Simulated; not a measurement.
# From spin parameters to the magnetic ion

A crystal has the composition Lu2MS4, where M is a 3d element. A calculation (PBE+U, spin-orbit coupling in second variation) gives:

```
S                                : 5/2
g, averaged over the cell's ions : 2.0006 (isotropic)
moment in its sphere             : 4.16 μB
```

**Question.** Which ion is it, and why?

The crystal is Lu2MnS4, space group Fd-3m. The spin sits on Mn, with 4 S at 2.33 Å round it. With the usual charges of the other elements M must be +2. The high-spin ion of that charge with S = 5/2 in this row is Mn²⁺ high-spin d⁵. Low-spin ions are left aside. The shift from the free-electron value is small, as for a half-filled shell without orbital momentum.

The run (SCF and magnetic anisotropy, PBE+U, spin-polarised, Lu2MnS4, 14 atoms, k-mesh 3×3×3, cutoff 420 eV) took 1.8 min on 4 threads of Arm Neoverse V1, shared host.

[Logs are printed without paths, hosts, clocks, repeated set-up lines and the standing remarks that a program may print on its own settings, such as how far it seeks lower states.]

[Hosts, paths, dates, database ids (printed as entryN), source tags and the programs' standing remarks are cut or masked in the printed files.]
